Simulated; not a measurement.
# Monolayer MgAl2S4: surface electronic structure, part 2 of 3

Wanted: the bands by layer, the work function or ionisation potential, and valence spectra of monolayer MgAl2S4.

DFT, PBEsol, plane-wave PAW, default files, scalar-relativistic.

So far, gap on the k-mesh (eV): step 2 (relaxation) 1.97.

## 3. Layer-resolved bands, DOS and potential

The main run: bands along the zone's path, the projected DOS and the planar potential.

input.yaml

```yaml
crystal:
  lattice:
    - [3.6420790153, 0.0, 0.0]
    - [-1.8210395076, 3.1541329498, 0.0]
    - [0.0, 0.0, 24.0383722454]
  atoms:
    - { symbol: S, position: [0.6666666667, 0.3333333333, 0.6871637235] }
    - { symbol: Al, position: [0.3333333333, 0.6666666667, 0.6462194163] }
    - { symbol: S, position: [0.3333333333, 0.6666666667, 0.5566602146] }
    - { symbol: Mg, position: [0.6666666667, 0.3333333333, 0.5] }
    - { symbol: S, position: [0.0, 0.0, 0.4433397854] }
    - { symbol: Al, position: [0.0, 0.0, 0.3537805837] }
    - { symbol: S, position: [0.6666666667, 0.3333333333, 0.3128362765] }
kpoints:
  mp_grid: { grid: [12, 12, 1] }
scf:
  occupations: { method: fermi_dirac, width: 0.02 }
  n_extra_bands: 8
hamiltonian:
  xc: pbesol
  pseudopotentials: { kind: paw }
output:
  forces: true
  write_potential: true
  volumetric_format: []
  efg: { contact_densities: true }
  dos:
    projected: true
    de: 0.05
    e_range: [-30, 12]
    method: { smearing: { sigma: 0.12, scheme: gaussian } }
  eigenstates:
    kpoints:
      - [0.33333333, 0.33333333, 0.0]
      - [0.31666667, 0.31666667, 0.0]
      - [0.3, 0.3, 0.0]
      - [0.28333333, 0.28333333, 0.0]
      - [0.26666667, 0.26666667, 0.0]
      - [0.25, 0.25, 0.0]
      # [... 40 more points ...]
      - [0.36666667, 0.26666667, 0.0]
      - [0.35, 0.3, 0.0]
    e_range: [-8.0, 6.0]
    unfold:
      supercell_matrix: [[1, 0, 0], [0, 1, 0], [0, 0, 1]]
      layers:
        axis: 3
        edges: [0.145601, 0.3974, 0.4573, 0.5427, 0.6026, 0.854399]
```

The run is started by

```bash
> dft run input.yaml --threads 2 --pin off --max-ram 4096MiB --backend cpu --events-out ev --progress --plain --runs-dir out
```

Numbers of over 12 decimals in the logs are rounded to 6 here.

The program printed:

```text
[...]
Crystal: 7 atoms, lattice volume = 276.143 Å³
Basis set: ecut = 420 eV, 5313 PW (Γ), exchange–correlation on 50×50×324 points (8 copies of the dense FFT grid, shifted against one another)
Bands: 28, of which v1, the nominal top of the filled ones, is band 20 counted from 1 (19 counted from 0)
Symmetry: 12 space group operations
[...]
k-points: 19 of 144
[...]
SCF iter   1: F=—  HF=-6508.907551 eV  |F-HF|=—  |Δ(HF+E_count)|=         —  Δρ=2.83e-3  dr2=3.56e-2  ethr=1.77e-3  ⟨swp⟩=10.8  Hψ=3496  notcnv=0  defer=5
[...]
SCF iter   8: F=-6508.898364 eV  HF=-6508.898364 eV  |F-HF|=1.02e-8  |Δ(HF+E_count)|=   6.52e-7  Δρ=1.80e-6  dr2=7.67e-9  ethr=2.50e-10  ⟨swp⟩=18.7  Hψ=4698  notcnv=0
SCF 1 converged in 8 iterations: F = -6508.898364 eV  dr2 = 7.67e-9
[...]
NSCF: frozen V_eff on 48 k-points
SCF converged after 8 iterations
Free energy (F): -6508.898364 eV
[...]
Internal energy: -6508.898364 eV  (E = F + TS)
E sigma→0 (E₀):  -6508.898364 eV
Fermi energy:    1.082058 eV
[...]
--- Forces (eV/Å), atoms counted from 1 ---
  atom   1  S     -0.00000000     0.00000000     0.06936401
  atom   2  Al     0.00000000    -0.00000000     0.05550297
  atom   3  S     -0.00000000    -0.00000000     0.02780008
  atom   4  Mg    -0.00000000     0.00000000     0.00000000
  atom   5  S      0.00000000     0.00000000    -0.02780008
  atom   6  Al    -0.00000000     0.00000000    -0.05550297
  atom   7  S      0.00000000    -0.00000000    -0.06936401
  max |Σ_I F_I| component: 2.31e-17 eV/Å
--- PAW observables at the nuclei: V_zz in 10²¹ V/m², potentials from the cell's mean, atoms counted from 1 ---
  atom   1  S  V_zz =    -7.124457   η = 0.0000   by run symmetry: allowed
            electrostatic potential = -1625.385021 V   contact ρ = 19699.001114 e/Å³
  atom   2  Al V_zz =    -2.647872   η = 0.0000   by run symmetry: allowed
            electrostatic potential = -1219.999615 V   contact ρ = 10041.632555 e/Å³
  atom   3  S  V_zz =    +8.187992   η = 0.0000   by run symmetry: allowed
            electrostatic potential = -1627.098973 V   contact ρ = 19696.730723 e/Å³
  atom   4  Mg V_zz =    -0.129111   η = 0.0000   by run symmetry: allowed
            electrostatic potential = -1095.143228 V   contact ρ = 7762.501706 e/Å³
  atom   5  S  V_zz =    +8.187992   η = 0.0000   by run symmetry: allowed
            electrostatic potential = -1627.098973 V   contact ρ = 19696.730723 e/Å³
  atom   6  Al V_zz =    -2.647872   η = 0.0000   by run symmetry: allowed
            electrostatic potential = -1219.999615 V   contact ρ = 10041.632555 e/Å³
  atom   7  S  V_zz =    -7.124457   η = 0.0000   by run symmetry: allowed
            electrostatic potential = -1625.385021 V   contact ρ = 19699.001114 e/Å³
--- Band table (eV; the first three rows and the last of 19) ---
  k-point 0: bands = [... 16 lower, -0.3559, -0.3559, 0.0932, 0.0932, 2.3710, 2.6138, 4.4937, 4.7974, ... 4 higher]
  k-point 1: bands = [... 16 lower, -0.6726, -0.4391, -0.1874, 0.0661, 2.7538, 2.9789, 4.5888, 4.6177, ... 4 higher]
  k-point 2: bands = [... 16 lower, -1.3395, -0.7884, -0.6414, -0.0248, 3.2330, 3.3965, 4.3383, 4.5835, ... 4 higher]
  k-point 18: bands = [... 16 lower, -2.2928, -1.9069, -1.9069, -1.5865, 3.4906, 3.4906, 4.6838, 4.6838, ... 4 higher]
```

The job ended after 13 s (2 threads of Arm Neoverse V2, shared host; peak memory 0.57 GiB).

The column dr2 measures how far the density is from self-consistency, as an energy; F and HF (Harris–Foulkes) agree once it is small.

This step gave:

- free energy: -6508.8984 eV
- Fermi energy: 1.082 eV
- zero of energy: valence-band maximum
- share of occupied states in no projected shell: 0.0115 of the occupied states in the window
- ionisation potential, upper face: 5.300 eV
- ionisation potential, lower face: 5.300 eV

A(k,E), total over k along the path and E. Zero: valence-band maximum.

Ten even steps from '_' (0.0 eV⁻¹) to '@' (6.1 eV⁻¹), each cell a mean:
```
##**==--==++==::..::##%%%%%%##==----::..______________--**##
__::----====**%%**==..........::::::::--::..______..----..__
==----======----==::____________..____..::::::::::--::::--==
..::::..__________::--______--====++--____..::::::..--::::..
____________________..======::______::==--..____::==..______
________________________..______________..--====--__________
____________________________________________________________
____________________________________________________________
____________________________________________________________
______________..::--==++****==--::::::....__________________
__________::--==--==++======++++--::....::::::::::::________
____..::----::..----..______..::------::::::::::::..::::____
++++==--::--++**==--::------::::==--==------------==----++++
++++++++**++--::..::==%%@@%%++--..::--====--------==++++++++
..::--::..__..==****%%++--==##******++--::::--------::::....
==--....::--**==--++....__....==--::--++++**######==----====
****########======______________--==::--==--......++====++**
____..====--::....................::::::--==++++++++**--____
==++==..____..::..................::..________________--++==
..________::--::::....______....::::--::__________________..
------====::..____....::::::....____..----..__________..::--
::::::..________________________________..========++++==--::
```
Columns: k along the path (Å⁻¹) from 0 to 2.72; rows upwards: E (eV) from -6.71 to 4.84.

A(k,E), top over k along the path and E. Zero: valence-band maximum.

Values in eV⁻¹, 12 rows by 16 columns, each cell a mean:
```
0.94 0.86 1.12 1.31 0.98 1.18 1.35 1.26 0.89 0.70 0.44 0.15 0.07 0.12 0.77 0.94
0.71 0.72 0.72 0.76 0.90 0.49 0.08 0.19 0.79 0.52 0.36 0.62 0.70 0.77 0.74 0.71
0.04 0.04 0.03 0.03 0.04 0.45 0.85 0.75 0.17 0.46 0.84 0.78 0.66 0.76 0.22 0.05
0.01 0.01 0.01 0.01 0.02 0.03 0.05 0.04 0.02 0.02 0.04 0.14 0.28 0.06 0.02 0.01
0.01 0.01 0.01 0.01 0.02 0.02 0.04 0.03 0.02 0.02 0.02 0.02 0.02 0.02 0.01 0.01
0.02 0.02 0.04 0.07 0.09 0.12 0.11 0.12 0.11 0.07 0.05 0.05 0.05 0.05 0.02 0.02
0.24 0.23 0.20 0.27 0.30 0.28 0.30 0.29 0.29 0.29 0.26 0.26 0.22 0.19 0.22 0.24
0.56 0.62 0.56 0.34 0.72 1.44 1.91 1.78 1.06 0.76 0.50 0.54 0.51 0.53 0.54 0.55
0.58 0.48 0.66 1.25 1.27 0.85 0.34 0.51 1.16 0.89 1.14 1.25 1.33 1.15 0.59 0.57
0.19 0.82 0.99 0.65 0.58 0.37 0.35 0.36 0.45 0.72 0.49 0.32 0.27 0.50 0.87 0.21
0.90 0.33 0.29 0.67 0.34 0.20 0.14 0.17 0.24 0.57 0.36 0.05 0.04 0.04 0.21 0.89
0.89 0.86 0.61 0.09 0.04 0.07 0.13 0.10 0.05 0.05 0.51 0.84 0.76 0.81 0.86 0.87
```
Columns: k along the path (Å⁻¹) from 0 to 2.72; rows upwards: E (eV) from -6.71 to 4.84.

A(k,E), middle over k along the path and E. Zero: valence-band maximum.

Values in eV⁻¹, 12 rows by 16 columns, each cell a mean:
```
0.43 0.28 0.25 0.22 0.12 0.14 0.18 0.15 0.13 0.20 0.14 0.08 0.08 0.05 0.24 0.43
0.25 0.25 0.21 0.14 0.10 0.04 0.01 0.02 0.07 0.06 0.12 0.18 0.19 0.17 0.18 0.25
0.02 0.01 0.01 0.01 0.01 0.04 0.07 0.06 0.02 0.04 0.08 0.08 0.07 0.11 0.07 0.02
0.01 0.01 0.01 0.01 0.01 0.01 0.01 0.01 0.01 0.01 0.01 0.02 0.04 0.01 0.01 0.01
0.01 0.01 0.01 0.01 0.03 0.07 0.17 0.11 0.05 0.03 0.02 0.01 0.01 0.01 0.01 0.01
0.01 0.02 0.09 0.29 0.47 0.77 0.82 0.83 0.63 0.36 0.23 0.21 0.21 0.16 0.03 0.01
0.27 0.37 0.42 0.55 0.68 0.40 0.24 0.29 0.55 0.59 0.52 0.48 0.44 0.41 0.39 0.28
0.49 0.56 0.62 0.41 0.16 0.08 0.07 0.07 0.10 0.31 0.41 0.38 0.30 0.37 0.45 0.48
0.85 0.54 0.31 0.21 0.15 0.10 0.10 0.10 0.13 0.18 0.19 0.17 0.30 0.35 0.49 0.82
0.26 0.37 0.40 0.24 0.13 0.13 0.12 0.13 0.13 0.17 0.41 0.60 0.61 0.58 0.52 0.28
0.04 0.04 0.05 0.22 0.28 0.22 0.14 0.18 0.26 0.27 0.08 0.03 0.03 0.03 0.04 0.04
0.11 0.11 0.11 0.04 0.04 0.09 0.17 0.13 0.05 0.03 0.10 0.10 0.08 0.08 0.09 0.11
```
Columns: k along the path (Å⁻¹) from 0 to 2.72; rows upwards: E (eV) from -6.71 to 4.84.

Peaks of A(k,E) at the labelled points: for each region the eleven nearest the zero at most, each over 6 % of that point's highest, and the highest may be left out; weight and spread sum the levels within three half widths or 0.3 eV, so near peaks share levels. Peaks of the spectral function, the first 40 of 87 rows:

| point | weight on | E (eV) | A (1/eV) | weight near the peak | rms spread of levels (eV) |
| --- | --- | --- | --- | --- | --- |
| K | total | -6.21 | 7.998 | 2 | 0 |
| K | total | -5.13 | 7.976 | 2 | 0 |
| K | total | -3.85 | 5.028 | 3 | 0.105 |
| K | total | -3.63 | 8.615 | 3 | 0.105 |
| K | total | -3.19 | 4.399 | 1 | 0 |
| K | total | -2.39 | 4.43 | 1 | 0 |
| K | total | -1.99 | 8.32 | 2 | 0 |
| K | total | -1.69 | 4.494 | 1 | 0 |
| K | total | 3.39 | 7.933 | 2 | 0 |
| K | total | 4.61 | 9.546 | 3 | 0.048 |
| K | top | -6.21 | 3.634 | 0.91 | 0 |
| K | top | -5.13 | 3.811 | 0.96 | 0 |
| K | top | -3.85 | 0.588 | 0.339 | 0.105 |
| K | top | -3.63 | 1.03 | 0.339 | 0.105 |
| K | top | -3.19 | 1.347 | 0.322 | 0 |
| K | top | -2.39 | 1.633 | 0.396 | 0 |
| K | top | -1.99 | 0.863 | 0.188 | 0 |
| K | top | -1.67 | 0.864 | 0.201 | 0 |
| K | top | 3.39 | 2.971 | 0.75 | 0 |
| K | top | 4.59 | 3.456 | 0.997 | 0.042 |
| K | middle | -6.21 | 0.457 | 0.114 | 0 |
| K | middle | -3.85 | 1.512 | 1.06 | 0.099 |
| K | middle | -3.63 | 3.219 | 1.06 | 0.099 |
| K | middle | -3.19 | 0.378 | 0.062 | 0 |
| K | middle | -2.39 | 0.544 | 0.111 | 0 |
| K | middle | -1.99 | 1.927 | 0.474 | 0 |
| K | middle | -1.69 | 0.722 | 0.151 | 0 |
| K | middle | 3.39 | 1.042 | 0.262 | 0 |
| K | middle | 4.69 | 1.491 | 0.478 | 0.049 |
| Γ | total | -4.65 | 4.031 | 1 | 0 |
| Γ | total | -2.99 | 4.203 | 1 | 0 |
| Γ | total | -2.33 | 15.94 | 4 | 0.001 |
| Γ | total | -1.71 | 4.315 | 1 | 0 |
| Γ | total | -0.45 | 8.258 | 2 | 0 |
| Γ | total | 0.01 | 8.144 | 2 | 0 |
| Γ | total | 2.29 | 4.377 | 2 | 0.121 |
| Γ | total | 2.51 | 4.371 | 2 | 0.121 |
| Γ | total | 4.41 | 4.615 | 2 | 0.152 |
| Γ | total | 4.73 | 6.341 | 5 | 0.086 |
| Γ | top | -5.81 | 0.898 | 0.225 | 0 |

The DOS has structure finer than the step of the table below, so its rows give means over 0.5 eV, whole bins alone (the curve runs from -15.8 to 4.56 eV). Peaks (eV: height): total -11.54: 7.06, -3.94: 7.23, -3.44: 6.89, -2.34: 6.59; S 3p -3.94: 5.51, -3.44: 5.37, -2.34: 6.01, -1.74: 5.41; S 3s -12.94: 4.39, -11.54: 5.89; Al 3p -3.84: 1.09, 2.96: 1.31, 3.36: 1.62, 4.26: 1.09; Al 3s -13.84: 0.369, -11.54: 0.326, -6.24: 1.13, 4.06: 1.51.

* holds the states left over by the projection beside any projected weight of its own. Table of DOS by E, zero at the valence-band maximum; means over each step; values in states/eV/cell:

| E (eV) | total | S 3p | S 3s | Al 3p | Al 3s | Mg 3s | Mg 3p* |
| --- | --- | --- | --- | --- | --- | --- | --- |
| -15.0 | 0 | 0 | 0 | 0 | 0 | 0 | 0 |
| -14.5 | 0.00327 | 6.0e-5 | 0.00210 | 1.9e-4 | 8.6e-4 | 6.0e-5 | 0 |
| -14.0 | 1.08 | 0.0216 | 0.694 | 0.117 | 0.235 | 0.0119 | 1.2e-6 |
| -13.5 | 2.27 | 0.0412 | 1.52 | 0.401 | 0.288 | 0.0103 | 4.2e-6 |
| -13.0 | 4.27 | 0.0405 | 3.20 | 0.808 | 0.192 | 0.0136 | 4.6e-6 |
| -12.5 | 1.41 | 0.0102 | 0.973 | 0.227 | 0.0152 | 0.178 | 3.9e-5 |
| -12.0 | 2.41 | 0.0274 | 1.86 | 0.293 | 0.0733 | 0.144 | 0.00625 |
| -11.5 | 4.53 | 0.0462 | 3.75 | 0.470 | 0.204 | 0.0344 | 0.0171 |
| -11.0 | 0.0358 | 3.3e-4 | 0.0301 | 0.00315 | 0.00181 | 2.5e-4 | 1.3e-4 |
| -10.5 | 0 | 0 | 0 | 0 | 0 | 0 | 0 |
| -10.0 | 0 | 0 | 0 | 0 | 0 | 0 | 0 |
| -9.5 | 0 | 0 | 0 | 0 | 0 | 0 | 0 |
| -9.0 | 0 | 0 | 0 | 0 | 0 | 0 | 0 |
| -8.5 | 0 | 0 | 0 | 0 | 0 | 0 | 0 |
| -8.0 | 0 | 0 | 0 | 0 | 0 | 0 | 0 |
| -7.5 | 0 | 0 | 0 | 0 | 0 | 0 | 0 |
| -7.0 | 0.0461 | 0.0282 | 9.2e-4 | 0.00493 | 0.0113 | 1.3e-4 | 5.5e-4 |
| -6.5 | 2.63 | 1.60 | 0.0737 | 0.243 | 0.669 | 0.00801 | 0.0294 |
| -6.0 | 2.61 | 1.61 | 0.139 | 0.177 | 0.622 | 0.0353 | 0.0266 |
| -5.5 | 1.64 | 1.03 | 0.125 | 0.0904 | 0.315 | 0.0652 | 0.0134 |
| -5.0 | 1.22 | 0.778 | 0.0808 | 0.220 | 0.124 | 9.2e-4 | 0.0145 |
| -4.5 | 3.93 | 2.86 | 0.145 | 0.606 | 0.147 | 0.120 | 0.0435 |
| -4.0 | 5.35 | 4.09 | 0.142 | 0.779 | 0.0610 | 0.219 | 0.0584 |
| -3.5 | 5.85 | 4.55 | 0.193 | 0.888 | 0.0802 | 0.0685 | 0.0719 |
| -3.0 | 4.36 | 3.63 | 0.124 | 0.469 | 0.0334 | 0.0471 | 0.0623 |
| -2.5 | 4.79 | 4.32 | 0.0642 | 0.257 | 0.0345 | 0.0358 | 0.0858 |
| -2.0 | 5.27 | 4.83 | 0.0772 | 0.158 | 0.0402 | 0.0598 | 0.104 |
| -1.5 | 4.22 | 3.97 | 0.0437 | 0.0789 | 0.0150 | 0.0227 | 0.0909 |
| -1.0 | 2.80 | 2.66 | 0.0169 | 0.0551 | 0.00235 | 0.00640 | 0.0593 |
| -0.5 | 2.53 | 2.43 | 0.00751 | 0.0537 | 7.2e-4 | 0.00222 | 0.0412 |
| 0.0 | 0.742 | 0.711 | 0.00133 | 0.0194 | 2.7e-5 | 6.3e-4 | 0.00986 |
| 0.5 | 0.00131 | 0.00126 | 0 | 3.7e-5 | 0 | 0 | 1.6e-5 |
| 1.0 | 0 | 0 | 0 | 0 | 0 | 0 | 0 |
| 1.5 | 0.00115 | 6.5e-5 | 1.5e-4 | 6.2e-4 | 4.0e-5 | 6.8e-5 | 2.0e-4 |
| 2.0 | 0.530 | 0.0417 | 0.0666 | 0.258 | 0.0434 | 0.0188 | 0.101 |
| 2.5 | 1.80 | 0.196 | 0.222 | 0.791 | 0.216 | 0.0477 | 0.323 |
| 3.0 | 2.75 | 0.434 | 0.274 | 1.05 | 0.430 | 0.0622 | 0.494 |
| 3.5 | 3.88 | 0.815 | 0.261 | 1.23 | 0.703 | 0.0669 | 0.803 |
| 4.0 | 3.88 | 0.960 | 0.207 | 0.703 | 1.12 | 0.0541 | 0.828 |

This run's widths, added to any smearing of the DOS itself: Gaussian 0.2 eV, Lorentzian 0.05 eV plus 0.03 an eV of depth. Intensity against binding energy, zero at the valence-band maximum; values in % of the maximum within 13 eV:

| binding energy (eV) | 150 eV | 1486.7 eV | 2150 eV | 5950 eV |
| --- | --- | --- | --- | --- |
| -1 | 0.514 | 0.458 | 0.360 | 0.206 |
| 0 | 4.87 | 6.55 | 4.85 | 2.00 |
| 1 | 18.8 | 22.8 | 16.8 | 7.06 |
| 2 | 57.6 | 44.2 | 32.5 | 14.2 |
| 3 | 81.7 | 42.9 | 31.3 | 14.4 |
| 4 | 70.6 | 45.9 | 34.3 | 16.8 |
| 5 | 24.1 | 15.6 | 12.3 | 7.29 |
| 6 | 38.2 | 27.6 | 22.3 | 14.1 |
| 7 | 5.64 | 4.08 | 3.33 | 2.18 |
| 8 | 1.26 | 1.47 | 1.32 | 1.08 |
| 9 | 0.956 | 1.76 | 1.68 | 1.53 |
| 10 | 1.29 | 3.48 | 3.44 | 3.29 |
| 11 | 4.62 | 19.3 | 19.5 | 19.3 |
| 12 | 16.0 | 65.1 | 65.6 | 64.9 |
| 13 | 57.9 | 98.8 | 93.8 | 84.4 |
| 14 | 19.5 | 33.5 | 31.7 | 28.4 |
| 15 | 2.31 | 4.21 | 4.02 | 3.64 |

Maxima picked by a test of local sharpness, so broad peaks and shoulders can be missing; peaks within 0.45 eV of a curve's cut are left out. Valence peaks, by row:

| photon energy (eV) | binding energy (eV) | height (% of the maximum within 13 eV) | main shell | its share (%) |
| --- | --- | --- | --- | --- |
| 150 | 13.01 | 58.51 | S 3s | 93.01 |
| 150 | 11.66 | 20.39 | S 3s | 84.74 |
| 150 | 6.261 | 49.3 | S 3p | 85.18 |
| 150 | 4.361 | 54.6 | S 3p | 89.96 |
| 150 | 3.411 | 100 | S 3p | 93.5 |
| 150 | 2.361 | 81.57 | S 3p | 96.89 |
| 150 | 1.811 | 58.38 | S 3p | 97.3 |
| 1487 | 12.96 | 100 | S 3s | 96.49 |
| 1487 | 11.61 | 98.45 | S 3s | 96.58 |
| 1487 | 6.261 | 33.04 | S 3p | 55.2 |
| 1487 | 4.361 | 38.28 | S 3p | 79.12 |
| 1487 | 3.861 | 50.99 | S 3p | 81.3 |
| 1487 | 3.461 | 54.64 | S 3p | 81.68 |
| 1487 | 2.311 | 51.06 | S 3p | 91.24 |
| 1487 | 1.811 | 45.69 | S 3p | 91.84 |
| 1487 | 0.7611 | 23.27 | S 3p | 96.28 |
| 2150 | 12.96 | 94.96 | S 3s | 96.88 |
| 2150 | 11.61 | 100 | S 3s | 97.1 |
| 2150 | 6.261 | 26.43 | S 3p | 47.3 |
| 2150 | 4.361 | 28.79 | S 3p | 74.27 |
| 2150 | 3.861 | 37.94 | S 3p | 76.44 |
| 2150 | 3.461 | 40.27 | S 3p | 76.72 |
| 2150 | 2.311 | 37.08 | S 3p | 88.58 |
| 2150 | 1.811 | 33.59 | S 3p | 89.21 |
| 2150 | 0.7611 | 17.22 | S 3p | 95.18 |
| 5950 | 12.96 | 85.51 | S 3s | 97.59 |
| 5950 | 11.61 | 100 | S 3s | 97.91 |
| 5950 | 6.261 | 16.35 | Al 3s | 46.32 |
| 5950 | 4.411 | 14.29 | S 3p | 53.51 |
| 5950 | 3.511 | 19.44 | S 3p | 56.45 |
| 5950 | 2.261 | 15.91 | S 3p | 75.96 |
| 5950 | 1.811 | 14.63 | S 3p | 76.98 |

The planar mean, electrostatic potential oscillates, so the rows of the table below give means over windows of 1.78 Å about each position, cut where the curve ends. Its maxima inside the range that stand out by 2 % of the span (Å: eV): 9.6: 2.57, 11.4: -2.76, 12.6: -2.76, 14.4: 2.57. Its minima: 7.9: -9.02, 10.8: -4.16, 12.0: -7.27, 13.2: -4.16, 16.2: -9.02.

From the valence-band maximum. The planar mean, electrostatic potential by z; means over each step:

| z (Å) | planar mean, electrostatic potential (eV) |
| --- | --- |
| 0.89 | 5.30 |
| 2.67 | 5.30 |
| 4.45 | 5.29 |
| 6.23 | 3.22 |
| 8.01 | -6.22 |
| 9.79 | -0.470 |
| 11.57 | -4.71 |
| 13.35 | -2.49 |
| 15.13 | -2.33 |
| 16.91 | -2.99 |
| 18.69 | 5.16 |
| 20.47 | 5.30 |
| 22.25 | 5.30 |

(Continued in part 3 of 3.)

[Logs are printed without paths, hosts, clocks, repeated set-up lines and the standing remarks that a program may print on its own settings, such as how far it seeks lower states.]

[Hosts, paths, dates, database ids (printed as entryN), source tags and the programs' standing remarks are cut or masked in the printed files.]

[Maps of the electrostatic potential energy from the program leave out the sawtooth potential of an applied field or a dipole correction, so their vacuum need not be flat; work functions include it.]
